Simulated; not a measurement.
# Angle-resolved view of monolayer MgCl2, strain +2 %, part 2 of 2

Wanted: the bands by layer, the work function or ionisation potential, and valence spectra of monolayer MgCl2, strain +2 %.

DFT, PBEsol, plane-wave PAW, scalar-relativistic; PAW set soft_1.

So far, gap on the k-mesh (eV): step 2 (relaxation) 5.24.

## (3) Layer-resolved bands, DOS and potential

The main run: bands along the zone's path, the projected DOS and the planar potential.

Input file input.yaml:

```yaml
crystal:
  lattice:
    - [4.01215266, 0.0, 0.0]
    - [0.0, 4.01215266, 0.0]
    - [0.0, 0.0, 17.6619429046]
  atoms:
    - { symbol: Cl, position: [0.0, 0.5, 0.5714058312] }
    - { symbol: Mg, position: [0.5, 0.5, 0.5] }
    - { symbol: Cl, position: [0.5, 0.0, 0.4285941688] }
kpoints:
  mp_grid: { grid: [8, 8, 1] }
scf:
  occupations: { method: fermi_dirac, width: 0.02 }
  n_extra_bands: 8
hamiltonian:
  xc: pbesol
  pseudopotentials: { kind: paw, paw: { folder: soft_1 }, xc_functional: pbe }
output:
  forces: true
  write_potential: true
  volumetric_format: []
  dos:
    projected: true
    de: 0.05
    e_range: [-30, 12]
    method: { smearing: { sigma: 0.12, scheme: gaussian } }
  eigenstates:
    kpoints:
      - [0.5, 0.5, 0.0]
      - [0.475, 0.475, 0.0]
      - [0.45, 0.45, 0.0]
      - [0.425, 0.425, 0.0]
      - [0.4, 0.4, 0.0]
      - [0.375, 0.375, 0.0]
      # [... 40 more points ...]
      - [0.5, 0.42857143, 0.0]
      - [0.5, 0.46428571, 0.0]
    e_range: [-8.0, 6.0]
    unfold:
      supercell_matrix: [[1, 0, 0], [0, 1, 0], [0, 0, 1]]
      layers:
        axis: 3
        edges: [0.202118, 0.446445, 0.466029, 0.533971, 0.553555, 0.797882]
```

Run with:

```sh
$ dft run input.yaml --threads 4 --pin off --max-ram 11264MiB --backend cpu --events-out ev --progress --plain --runs-dir out
```

Numbers of over 12 decimals in the logs are rounded to 6 here.

What it wrote:

```text
[...]
Crystal: 3 atoms, lattice volume = 284.311 Å³
Basis set: ecut = 420 eV, 5531 PW (Γ), exchange–correlation on 54×54×240 points (8 copies of the dense FFT grid, shifted against one another)
Bands: 20, of which v1, the nominal top of the filled ones, is band 12 counted from 1 (11 counted from 0)
Symmetry: 8 space group operations
[...]
k-points: 15 of 64
[...]
SCF iter   1: F=—  HF=-4039.289435 eV  |F-HF|=—  |Δ(HF+E_count)|=         —  Δρ=1.63e-2  dr2=1.46e0  ethr=3.10e-3  ⟨swp⟩=9.6  Hψ=2087  notcnv=0
[...]
SCF iter   7: F=-4038.855603 eV  HF=-4038.855603 eV  |F-HF|=1.11e-8  |Δ(HF+E_count)|=   4.37e-8  Δρ=2.30e-6  dr2=2.02e-8  ethr=4.17e-10  ⟨swp⟩=19.5  Hψ=2749  notcnv=0
SCF 1 converged in 7 iterations: F = -4038.855603 eV  dr2 = 2.02e-8
[...]
NSCF: frozen V_eff on 48 k-points
[...]
SCF converged after 7 iterations
Free energy (F): -4038.855603 eV
[...]
Internal energy: -4038.855603 eV  (E = F + TS)
E sigma→0 (E₀):  -4038.855603 eV
Fermi energy:    -3.023323 eV
[...]
--- Forces (eV/Å), atoms counted from 1 ---
  atom   1  Cl    -0.00000000     0.00000000     0.01386843
  atom   2  Mg     0.00000000    -0.00000000    -0.00000000
  atom   3  Cl    -0.00000000    -0.00000000    -0.01386843
  max |Σ_I F_I| component: 1.75e-16 eV/Å
--- Band table (eV; the first three rows and the last of 15) ---
  k-point 0: bands = [... 8 lower, -7.0060, -6.2260, -5.7175, -5.7175, -0.4255, 0.8042, 2.2125, 2.2364, ... 4 higher]
  k-point 1: bands = [... 8 lower, -6.9850, -6.2269, -5.7966, -5.7096, -0.1466, 1.0129, 2.3527, 2.3593, ... 4 higher]
  k-point 2: bands = [... 8 lower, -6.9331, -6.3218, -5.8896, -5.6913, 0.4362, 1.5640, 2.7118, 2.7571, ... 4 higher]
  k-point 14: bands = [... 8 lower, -6.8894, -6.4967, -6.4967, -5.9635, 1.5203, 1.5203, 2.8510, 4.1727, ... 4 higher]
```

Wall time 6.7 s (4 threads of Arm Neoverse V2, shared host); peak memory 0.53 GiB; 26 s of CPU time.

The column dr2 measures how far the density is from self-consistency, as an energy; F and HF (Harris–Foulkes) agree once it is small.

Numbers from this step:

- free energy: -4038.8556 eV
- Fermi energy: -3.023 eV
- zero of energy: valence-band maximum
- share of occupied states in no projected shell: 0.0081 of the occupied states in the window

A(k,E), total over k along the path and E. Zero: valence-band maximum.

Ten even steps from '0' (0.0 eV⁻¹) to '9' (3.8 eV⁻¹), each cell a mean:
```
467744142000100013200002458664
321001312430003420023441000023
000000023013431024310000000000
000000001320002410000000000000
000000000013431000000000000000
000000000000000000000000000000
000000000000000000000000000000
000000000000000000000000000000
000000000000000000000000000000
000000000000000000000000000000
000000000000000000000000000000
000000000000000000000000000000
000000000000000000000000000000
344344468887778889987776443443
777888764333333454444445789777
555555556889997778876688765655
223333365443334331001100123222
012334310000000002433333333210
431000000000000000000000001134
000000000000000000000000000000
000000000000000000000000000000
000000000000000000000000000000
```
Columns: k along the path (Å⁻¹) from 0 to 2.67; rows upwards: E (eV) from -5.06 to 7.73.

A(k,E), top over k along the path and E. Zero: valence-band maximum.

Values in eV⁻¹, 12 rows by 16 columns, each cell a mean:
```
0.50 0.53 0.33 0.38 0.34 0.21 0.08 0.12 0.43 0.43 0.06 0.08 0.12 0.35 0.51 0.51
0.01 0.01 0.01 0.06 0.29 0.29 0.33 0.33 0.19 0.11 0.06 0.03 0.01 0.01 0.01 0.01
0.00 0.00 0.00 0.00 0.01 0.16 0.28 0.21 0.04 0.00 0.00 0.00 0.00 0.00 0.00 0.00
0.00 0.00 0.00 0.00 0.00 0.01 0.01 0.01 0.00 0.00 0.00 0.00 0.00 0.00 0.00 0.00
0.00 0.00 0.00 0.00 0.00 0.00 0.00 0.00 0.00 0.00 0.00 0.00 0.00 0.00 0.00 0.00
0.00 0.00 0.00 0.01 0.01 0.01 0.01 0.01 0.01 0.01 0.01 0.01 0.01 0.01 0.00 0.00
0.01 0.02 0.02 0.02 0.03 0.03 0.03 0.04 0.04 0.04 0.04 0.04 0.03 0.02 0.02 0.01
0.54 0.67 0.85 0.84 0.91 0.88 0.83 0.87 0.97 1.06 1.05 1.04 0.97 0.97 0.79 0.55
0.84 0.76 0.67 0.57 0.62 0.82 0.88 0.85 0.46 0.31 0.28 0.23 0.28 0.37 0.60 0.83
0.31 0.29 0.31 0.28 0.23 0.05 0.03 0.05 0.28 0.46 0.50 0.42 0.41 0.40 0.35 0.32
0.04 0.02 0.01 0.01 0.01 0.01 0.01 0.01 0.01 0.01 0.02 0.02 0.02 0.02 0.03 0.04
0.00 0.00 0.00 0.00 0.00 0.00 0.00 0.00 0.00 0.00 0.00 0.00 0.00 0.00 0.00 0.00
```
Columns: k along the path (Å⁻¹) from 0 to 2.67; rows upwards: E (eV) from -5.06 to 7.73.

A(k,E), middle over k along the path and E. Zero: valence-band maximum.

Ten even steps from '0' (0.00 eV⁻¹) to '9' (0.78 eV⁻¹), each cell a mean:
```
468854121000000012100003569764
331001311210001210024452000033
000000023002221014320000000000
000000001320002310000000000000
000000000013331000000000000000
000000000000000000000000000000
000000000000000000000000000000
000000000000000000000000000000
000000000000000000000000000000
000000000000000000000000000000
000000000000000000000000000000
000000000000000000000000000000
000000000000000000000000000000
111122234433334445544443221111
999887653344444343344445789999
444556555667776667765567654544
111122255454445331001110011111
002333210000000002332222223100
321000000000000000000000000123
000000000000000000000000000000
000000000000000000000000000000
000000000000000000000000000000
```
Columns: k along the path (Å⁻¹) from 0 to 2.67; rows upwards: E (eV) from -5.06 to 7.73.

Peaks of A(k,E) at the labelled points: for each region the eleven nearest the zero at most, each over 6 % of that point's highest, and the highest may be left out; weight and spread sum the levels within three half widths or 0.3 eV, so near peaks share levels. Peaks of the spectral function, the first 40 of 56 rows:

| point | weight on | E (eV) | A (1/eV) | weight near the peak | rms spread of levels (eV) |
| --- | --- | --- | --- | --- | --- |
| M | total | -2.84 | 6.323 | 1 | 0 |
| M | total | -1.68 | 6.462 | 1 | 0 |
| M | total | -1.22 | 6.585 | 1 | 0 |
| M | total | -0.84 | 12.7 | 2 | 0 |
| M | total | -0.3 | 6.507 | 1 | 0 |
| M | total | 7.18 | 12.68 | 2 | 0 |
| M | top | -2.84 | 1.959 | 0.31 | 0 |
| M | top | -1.68 | 2.41 | 0.374 | 0 |
| M | top | -1.22 | 2.188 | 0.334 | 0 |
| M | top | -0.84 | 3.491 | 0.547 | 0 |
| M | top | -0.3 | 2.534 | 0.392 | 0 |
| M | top | 7.18 | 3.703 | 0.584 | 0 |
| M | middle | -2.84 | 1.124 | 0.178 | 0 |
| M | middle | -1.68 | 0.503 | 0.075 | 0 |
| M | middle | -1.22 | 1.009 | 0.15 | 0 |
| M | middle | -0.84 | 3.583 | 0.569 | 0 |
| M | middle | -0.3 | 0.395 | 0.056 | 0 |
| M | middle | 7.18 | 2.778 | 0.438 | 0 |
| Γ | total | -1.64 | 6.631 | 3 | 0.137 |
| Γ | total | -1.34 | 12.92 | 3 | 0.137 |
| Γ | total | -0.56 | 6.539 | 1 | 0 |
| Γ | total | -0.06 | 12.65 | 2 | 0 |
| Γ | total | 5.24 | 6.372 | 1 | 0 |
| Γ | total | 6.46 | 6.253 | 1 | 0 |
| Γ | top | -1.64 | 1.831 | 0.955 | 0.131 |
| Γ | top | -1.34 | 4.399 | 0.955 | 0.131 |
| Γ | top | -0.56 | 1.833 | 0.278 | 0 |
| Γ | top | -0.06 | 4.742 | 0.751 | 0 |
| Γ | top | 5.24 | 1.933 | 0.303 | 0 |
| Γ | top | 6.46 | 2.247 | 0.36 | 0 |
| Γ | middle | -1.64 | 2.024 | 0.57 | 0.144 |
| Γ | middle | -1.34 | 1.681 | 0.57 | 0.144 |
| Γ | middle | -0.56 | 1.639 | 0.255 | 0 |
| Γ | middle | -0.06 | 1.007 | 0.157 | 0 |
| Γ | middle | 5.24 | 1.211 | 0.19 | 0 |
| Γ | middle | 6.46 | 0.727 | 0.116 | 0 |
| X | total | -2.66 | 6.261 | 1 | 0 |
| X | total | -1.54 | 6.528 | 1 | 0 |
| X | total | -1.2 | 6.47 | 1 | 0 |
| X | total | -0.68 | 6.371 | 1 | 0 |

The DOS has structure finer than the step of the table below, so its rows give means over 1 eV, whole bins alone (the curve runs from -14.7 to 9.82 eV). Peaks (eV: height): total -12.6: 11.6, -1.4: 8.72, -0.7: 8.88, -0.1: 8.13; Cl 3p -2.6: 2.94, -1.4: 8.50, -0.7: 8.77, -0.1: 8.09; Cl 3s -12.6: 11.3; Mg 3s -2.6: 0.574, 6.4: 0.795, 7.0: 0.884, 8.5: 0.705; Mg 3p* 8.0: 4.70, 8.5: 4.83, 9.1: 4.03, 9.7: 6.69.

* holds the states left over by the projection beside any projected weight of its own. DOS against E, zero at the valence-band maximum; means over each step; values in states/eV/cell:

| E (eV) | total | Cl 3p | Cl 3s | Mg 3s | Mg 3p* |
| --- | --- | --- | --- | --- | --- |
| -14 | 0 | 0 | 0 | 0 | 0 |
| -13 | 2.98 | 0.00798 | 2.80 | 0.165 | 2.3e-5 |
| -12 | 1.02 | 0.00192 | 1.01 | 0.00866 | 1.1e-5 |
| -11 | 0 | 0 | 0 | 0 | 0 |
| -10 | 0 | 0 | 0 | 0 | 0 |
| -9 | 0 | 0 | 0 | 0 | 0 |
| -8 | 0 | 0 | 0 | 0 | 0 |
| -7 | 0 | 0 | 0 | 0 | 0 |
| -6 | 0 | 0 | 0 | 0 | 0 |
| -5 | 0 | 0 | 0 | 0 | 0 |
| -4 | 0 | 0 | 0 | 0 | 0 |
| -3 | 0.963 | 0.778 | 0.0116 | 0.164 | 0.00916 |
| -2 | 2.31 | 2.12 | 0.0264 | 0.126 | 0.0351 |
| -1 | 5.32 | 5.23 | 0.0140 | 0.0155 | 0.0696 |
| 0 | 3.41 | 3.39 | 8.2e-4 | 0.00106 | 0.0164 |
| 1 | 0 | 0 | 0 | 0 | 0 |
| 2 | 0 | 0 | 0 | 0 | 0 |
| 3 | 0 | 0 | 0 | 0 | 0 |
| 4 | 0 | 0 | 0 | 0 | 0 |
| 5 | 0.0847 | 0.00881 | 0.0106 | 0.0594 | 0.00599 |
| 6 | 0.576 | 0.0680 | 0.0511 | 0.365 | 0.0926 |
| 7 | 1.85 | 0.116 | 0.0432 | 0.507 | 1.18 |
| 8 | 3.10 | 0.0917 | 0.0138 | 0.273 | 2.72 |
| 9 | 3.36 | 0.0650 | 0.00710 | 0.148 | 3.14 |

This run's widths, added to any smearing of the DOS itself: Gaussian 0.1 eV, Lorentzian 0.1 eV plus 0.08 an eV of depth. Intensity against binding energy, zero at the valence-band maximum; values in % of the maximum within 13 eV:

| binding energy (eV) | 21.2 eV | 60 eV | 600 eV | 1486.7 eV | 8047.8 eV |
| --- | --- | --- | --- | --- | --- |
| -1 | 1.56 | 1.63 | 1.66 | 1.65 | 0.517 |
| 0 | 80.5 | 80.5 | 80.5 | 75.3 | 16.9 |
| 1 | 41.1 | 41.4 | 41.4 | 39.1 | 9.16 |
| 2 | 22.0 | 22.9 | 23.1 | 22.5 | 6.36 |
| 3 | 7.91 | 8.52 | 8.58 | 8.59 | 2.71 |
| 4 | 1.02 | 1.22 | 1.29 | 1.46 | 0.713 |
| 5 | 0.451 | 0.675 | 0.767 | 1.01 | 0.678 |
| 6 | 0.262 | 0.547 | 0.668 | 1.00 | 0.810 |
| 7 | 0.173 | 0.562 | 0.730 | 1.20 | 1.07 |
| 8 | 0.123 | 0.694 | 0.941 | 1.64 | 1.55 |
| 9 | 0.0920 | 1.02 | 1.42 | 2.56 | 2.49 |
| 10 | 0.0715 | 1.81 | 2.56 | 4.71 | 4.66 |
| 11 | 0.0573 | 4.38 | 6.26 | 11.6 | 11.6 |
| 12 | - | 18.9 | 27.2 | 50.7 | 50.7 |
| 13 | - | 26.3 | 37.7 | 70.3 | 70.3 |
| 14 | - | 5.59 | 7.99 | 14.9 | 14.8 |

Maxima picked by a test of local sharpness, so broad peaks and shoulders can be missing; peaks within 0.45 eV of a curve's cut are left out. Valence peaks, by row:

| photon energy (eV) | binding energy (eV) | height (% of the maximum within 13 eV) | main shell | its share (%) |
| --- | --- | --- | --- | --- |
| 21.2 | 2.556 | 27.09 | Cl 3p | 99.19 |
| 21.2 | 1.356 | 95.49 | Cl 3p | 99.94 |
| 21.2 | 0.656 | 98.33 | Cl 3p | 99.98 |
| 21.2 | 0.106 | 100 | Cl 3p | 99.99 |
| 60 | 12.61 | 37.38 | Cl 3s | 98.51 |
| 60 | 2.556 | 28.97 | Cl 3p | 92.55 |
| 60 | 1.356 | 96.3 | Cl 3p | 98.89 |
| 60 | 0.656 | 98.58 | Cl 3p | 99.52 |
| 60 | 0.106 | 100 | Cl 3p | 99.77 |
| 600 | 12.61 | 53.62 | Cl 3s | 99.03 |
| 600 | 2.556 | 29.08 | Cl 3p | 92.21 |
| 600 | 1.356 | 96.32 | Cl 3p | 98.88 |
| 600 | 0.656 | 98.56 | Cl 3p | 99.55 |
| 600 | 0.106 | 100 | Cl 3p | 99.79 |
| 1487 | 12.61 | 100 | Cl 3s | 99.26 |
| 1487 | 2.556 | 28.86 | Cl 3p | 86.82 |
| 1487 | 1.356 | 90.88 | Cl 3p | 97.94 |
| 1487 | 0.656 | 92.46 | Cl 3p | 99.17 |
| 1487 | 0.106 | 93.62 | Cl 3p | 99.61 |
| 8048 | 12.61 | 100 | Cl 3s | 99.54 |
| 8048 | 2.556 | 8.722 | Cl 3p | 63.57 |
| 8048 | 1.356 | 21.43 | Cl 3p | 91.88 |
| 8048 | 0.656 | 21.01 | Cl 3p | 96.55 |
| 8048 | 0.106 | 20.97 | Cl 3p | 98.37 |

From the valence-band maximum. Planar mean, electrostatic potential against z:

| z (Å) | planar mean, electrostatic potential (eV) |
| --- | --- |
| 0.0 | 8.05 |
| 0.5 | 8.05 |
| 1.0 | 8.05 |
| 1.5 | 8.05 |
| 2.0 | 8.05 |
| 2.5 | 8.05 |
| 3.0 | 8.05 |
| 3.5 | 8.05 |
| 4.0 | 8.05 |
| 4.5 | 8.04 |
| 5.0 | 8.04 |
| 5.5 | 8.02 |
| 6.0 | 7.90 |
| 6.5 | 7.24 |
| 7.0 | 3.67 |
| 7.5 | 0.0262 |
| 8.0 | -0.0761 |
| 8.5 | -1.21 |
| 9.0 | -2.37 |
| 9.5 | 0.133 |
| 10.0 | -0.360 |
| 10.5 | 2.12 |
| 11.0 | 6.62 |
| 11.5 | 7.79 |
| 12.0 | 8.00 |
| 12.5 | 8.04 |
| 13.0 | 8.04 |
| 13.5 | 8.05 |
| 14.0 | 8.05 |
| 14.5 | 8.05 |
| 15.0 | 8.05 |
| 15.5 | 8.05 |
| 16.0 | 8.05 |
| 16.5 | 8.05 |
| 17.0 | 8.05 |
| 17.5 | 8.05 |

Shapes are the site's partial DOS without matrix elements, which overweights lines from ligand s bands. The intensity by emission energy less the core level's binding energy, zero at the valence-band maximum; read off at these points; values in % of the unpolarised maximum:

| emission energy less the core level's binding energy (eV) | Cl K-beta | Cl K-beta, E along x | Cl K-beta, E along y | Cl K-beta, E along z | Cl L2,3 | Mg L2,3 |
| --- | --- | --- | --- | --- | --- | --- |
| -14.50 | 0.202 | 0.193 | 0.193 | 0.221 | 9.41 | 3.33 |
| -14.00 | 0.228 | 0.210 | 0.210 | 0.262 | 16.8 | 6.26 |
| -13.50 | 0.265 | 0.232 | 0.232 | 0.331 | 35.3 | 14.2 |
| -13.00 | 0.313 | 0.258 | 0.258 | 0.424 | 76.1 | 29.9 |
| -12.50 | 0.344 | 0.282 | 0.282 | 0.467 | 98.1 | 30.4 |
| -12.00 | 0.343 | 0.302 | 0.302 | 0.425 | 57.6 | 14.6 |
| -11.50 | 0.345 | 0.326 | 0.326 | 0.385 | 25.5 | 6.41 |
| -11.00 | 0.364 | 0.356 | 0.356 | 0.378 | 13.0 | 3.41 |
| -10.50 | 0.395 | 0.395 | 0.395 | 0.394 | 7.71 | 2.11 |
| -10.00 | 0.436 | 0.441 | 0.441 | 0.426 | 5.08 | 1.44 |
| -9.50 | 0.487 | 0.496 | 0.496 | 0.469 | 3.59 | 1.06 |
| -9.00 | 0.550 | 0.564 | 0.564 | 0.523 | 2.67 | 0.826 |
| -8.50 | 0.629 | 0.647 | 0.647 | 0.592 | 2.07 | 0.677 |
| -8.00 | 0.726 | 0.750 | 0.750 | 0.677 | 1.64 | 0.580 |
| -7.50 | 0.849 | 0.881 | 0.881 | 0.785 | 1.34 | 0.520 |
| -7.00 | 1.01 | 1.05 | 1.05 | 0.922 | 1.11 | 0.490 |
| -6.50 | 1.22 | 1.28 | 1.28 | 1.10 | 0.941 | 0.488 |
| -6.00 | 1.50 | 1.58 | 1.58 | 1.34 | 0.807 | 0.519 |
| -5.50 | 1.91 | 2.03 | 2.03 | 1.66 | 0.701 | 0.596 |
| -5.00 | 2.52 | 2.71 | 2.71 | 2.13 | 0.617 | 0.755 |
| -4.50 | 3.51 | 3.84 | 3.84 | 2.85 | 0.552 | 1.09 |
| -4.00 | 5.35 | 6.00 | 6.00 | 4.04 | 0.508 | 1.93 |
| -3.50 | 9.56 | 11.2 | 11.2 | 6.32 | 0.509 | 5.56 |
| -3.00 | 20.4 | 24.8 | 24.8 | 11.6 | 0.834 | 43.2 |
| -2.50 | 35.5 | 42.1 | 42.1 | 22.2 | 1.66 | 97.4 |
| -2.00 | 53.3 | 58.0 | 58.0 | 43.9 | 1.56 | 44.5 |
| -1.50 | 85.2 | 85.8 | 85.8 | 84.1 | 1.52 | 20.5 |
| -1.00 | 93.9 | 80.1 | 80.1 | 122 | 0.860 | 5.88 |
| -0.68 | 99.0 | 79.7 | 79.7 | 138 | 0.640 | 3.21 |
| -0.58 | 99.9 | 82.5 | 82.5 | 135 | 0.576 | 2.82 |
| -0.50 | 99.7 | 85.2 | 85.2 | 129 | 0.521 | 2.51 |
| -0.28 | 94.8 | 90.5 | 90.5 | 103 | 0.393 | 1.81 |
| 0.00 | 75.5 | 80.3 | 80.3 | 66.1 | 0.305 | 1.12 |
| 0.50 | 29.8 | 32.6 | 32.6 | 24.3 | 0.228 | 0.501 |
| 1.00 | 11.9 | 12.4 | 12.4 | 10.9 | 0.202 | 0.364 |

Recipe: projected DOS times atomic cross section and asymmetry factor (unpolarised light, 54.7° from the beam), occupied states only, Fermi edge at 77 K, a Lorentzian width of 0.1 eV growing by 0.08 eV per eV of binding energy, and a resolution of 0.1 eV. Each atom is damped by exp[−depth/(λ cos θ)], θ = 30° from the normal, λ from the universal curve. Curves are cut 10 eV under the photon energy, above any shell that the free atom's threshold puts out of reach, or at the lower edge of the window: 11.2 eV at 21.2 eV, 14.7 eV at 60 eV, 14.7 eV at 600 eV, 14.7 eV at 1486.7 eV and 14.7 eV at 8047.8 eV. A star in tables and legends marks shells that hold the states left over by the projection (0.8 % of the filled ones), a stand-in for orbitals that the files don't project on. Matrix elements of the solid and inelastic losses aren't modelled, nor non-dipole terms, which matter above 3 keV.

Share of each shell in the spectrum's area (%), by photon energy:

| shell | 21.2 eV | 60 eV | 600 eV | 1486.7 eV | 8047.8 eV |
| --- | --- | --- | --- | --- | --- |
| Cl 3s | 0.0 | 27.0 | 34.8 | 51.5 | 82.2 |
| Cl 3p | 99.9 | 71.9 | 64.4 | 47.6 | 16.8 |

Regions along c: top from 9.8 to 14.1 Å, middle from 8.2 to 9.4 Å.

States with weight above 0.08 nearest the zero at M of the zone, within the window kept, -2.8 to 7.8 eV (levels that the program groups as degenerate share a row):

| E (eV) | weight, total | weight, top | weight, middle |
| --- | --- | --- | --- |
| -2.84 | 1.00 | 0.31 | 0.18 |
| -1.67 | 1.00 | 0.37 | 0.07 |
| -1.22 | 1.00 | 0.33 | 0.15 |
| -0.83 | 2.00 | 0.55 | 0.57 |
| -0.30 | 1.00 | 0.39 | 0.06 |
| 7.19 | 2.00 | 0.58 | 0.44 |

States with weight above 0.08 nearest the zero at Γ of the zone, within the window kept, -2.8 to 7.8 eV (levels that the program groups as degenerate share a row):

| E (eV) | weight, total | weight, top | weight, middle |
| --- | --- | --- | --- |
| -1.63 | 1.00 | 0.27 | 0.32 |
| -1.34 | 2.00 | 0.68 | 0.26 |
| -0.56 | 1.00 | 0.28 | 0.26 |
| -0.05 | 2.00 | 0.75 | 0.16 |
| 5.24 | 1.00 | 0.30 | 0.19 |
| 6.47 | 1.00 | 0.36 | 0.12 |

States with weight above 0.08 nearest the zero at X of the zone, within the window kept, -2.8 to 7.8 eV (levels that the program groups as degenerate share a row):

| E (eV) | weight, total | weight, top | weight, middle |
| --- | --- | --- | --- |
| -2.66 | 1.00 | 0.57 | 0.18 |
| -1.53 | 1.00 | 0.24 | 0.23 |
| -1.19 | 1.00 | 0.00 | 0.11 |
| -0.69 | 1.00 | 0.12 | 0.23 |
| -0.32 | 1.00 | 0.31 | 0.15 |
| 0.00 | 1.00 | 0.74 | 0.09 |
| 6.74 | 1.00 | 0.09 | 0.24 |

The largest force component on a free atom is 0.014 eV/Å, so the atoms are at rest for these settings too.

## (4) Outcome

```
ionisation potential          : 8.05 eV
electron affinity (Kohn–Sham) : 2.80 eV
```

**Reading.** The valence top of monolayer MgCl2, strain +2 % lies 8.05 eV below the vacuum and the lowest empty level 2.80 eV. The gap on the path is indirect, from X to Γ. At 21.2 eV the valence spectrum has its highest listed peaks within 10.8 eV at 0.1 eV (Cl 3p), 0.7 eV (Cl 3p), 1.4 eV (Cl 3p) and 2.6 eV (Cl 3p). At 1486.7 eV the valence spectrum has its highest listed peaks within 13 eV at 0.1 eV (Cl 3p), 0.7 eV (Cl 3p), 1.4 eV (Cl 3p), 2.6 eV (Cl 3p) and 12.6 eV (Cl 3s). The shell named is the one with most of the intensity, cross sections included, not always the one with most states there. In the main run, from 1486.7 eV towards hard X-rays the Cl 3s share grows by 31 points, as its cross section falls more slowly with photon energy than those of the shells it gains on. The structure comes from a computed Materials Project entry, not from a measurement. The strain counts from the parent's lattice, not from this functional's own. The affinity uses the Kohn–Sham gap, which is too small, so the true affinity is lower and the true ionisation potential usually higher.

[Logs are printed without paths, hosts, clocks, repeated set-up lines and the standing remarks that a program may print on its own settings, such as how far it seeks lower states.]

[Hosts, paths, dates, database ids (printed as entryN), source tags and the programs' standing remarks are cut or masked in the printed files.]

[Maps of the electrostatic potential energy from the program leave out the sawtooth potential of an applied field or a dipole correction, so their vacuum need not be flat; work functions include it.]
